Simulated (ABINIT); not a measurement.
# Ce: heat capacity C_V against temperature, fitted and tested on a withheld row

System: Ce, 1 Ce in the cell, space group Fm-3m. Cell as run: a = 3.794, b = 3.794, c = 3.794 Å, angles 60.0, 60.0, 60.0°, 1 atoms. From the study “Ce (Fm-3m): from the cell to the phonon bands”.

Method: DFT PBE, scalar-relativistic, plane waves, PseudoDojo norm-conserving, 4f in core pseudopotentials (ABINIT 10.8.3). Settings shared by all rows: cutoff 20 Ha, 12×12×12 k-mesh, nonlocal form spherical harmonics, fermi-dirac occupations, smearing width 0.01 Ha, 4×4×4 q-mesh, DOS mesh 15×15×15. The files freeze the 4f shell of Ce into the core, so its moment is left out. These are harmonic frequencies: anharmonic shifts and widths and the lattice's thermal expansion are left out. Spin-orbit coupling is left out, which can matter for the heavy elements here. The 4f electrons are frozen in the core as for a trivalent ion, so their moments and any magnetic order are left out. A run on a mesh of wavevectors was begun and cut off at its time limit; it is not shown, and nothing is said of wavevectors that it left out. The cell grows by 12 % on relaxing, which points to the frozen 4f shell, whose bonding is missing.

Harmonic thermodynamic functions per atom, summed over the density of states scaled to three modes an atom; melting is ignored.

Computed values, one withheld:

```tsv
temperature (K)	heat capacity C_V (J/mol-atom/K)
0	0.00
50	18.51
100	23.05
200	24.45
300	?
400	24.82
500	24.86
600	24.89
700	24.90
800	24.91
900	24.92
1000	24.92
```

What heat capacity C_V should the row at temperature = 300 K hold? Fit a suitable law to the other rows.

**Law.** At high temperature the harmonic heat capacity approaches 3R as C_V = 3R (1 − Θ²/20T² + b/T⁴), a parabola in 1/T², with Θ the second-moment Debye temperature. Only rows above 0.85 × 3R are used. In symbols, C_V = c0 + c1 w + c2 w², w = 10⁴/T², with heat capacity C_V in J/mol-atom/K.

**Fit.** Least squares on 9 rows gives c0 = 24.9421, c1 = -1.992 and c2 = 0.099861.

```tsv
temperature (K)	w	computed	fit	computed − fit
100	1	23.05	23.050	0.000
200	0.25	24.45	24.450	0.000
400	0.0625	24.82	24.818	0.002
500	0.04	24.86	24.863	-0.003
600	0.027778	24.89	24.887	0.003
700	0.020408	24.90	24.901	-0.001
800	0.015625	24.91	24.911	-0.001
900	0.012346	24.92	24.918	0.002
1000	0.01	24.92	24.922	-0.002
```

The intercept, 24.94, stands against 3R = 24.94 J/(mol K). From the linear term, Θ = √(−20 × 10⁴ c1 / c0) = 126 K.

**Prediction.** At temperature = 300 K, w = 0.11111, so the law predicts 24.722 J/mol-atom/K. The computed value is 24.72 J/mol-atom/K, within one unit of its last digit of the prediction. The row lies between fitted rows, so this is an interpolation. The miss is of the size of the rounding of the printed values.

Measured cost of this study's runs, whether or not they are used above (ABINIT, PBE, Ce, 1 atom, k-mesh 12×12×12, cutoff 20 Ha), on shared hosts:

| run | q-mesh | hardware | wall time |
| --- | --- | --- | --- |
| single point | – | 4 MPI ranks of Arm Neoverse V2 | 7.9 s |
| phonons by linear response | 4×4×4 | 4 MPI ranks of Arm Neoverse V2 | 31 min |
| phonon density of states | 4×4×4 | 1 thread of Arm Neoverse V2 | 0.55 s |

Each time is that of one step. Some steps read the files of earlier runs, which need not all be listed here.

[Host names and launcher messages were left out of these logs when they were recorded.]

[Logs are printed without paths, hosts, clocks, repeated set-up lines and the standing remarks that a program may print on its own settings, such as how far it seeks lower states.]

[Hosts, paths, dates, database ids (printed as entryN), source tags and the programs' standing remarks are cut or masked in the printed files.]
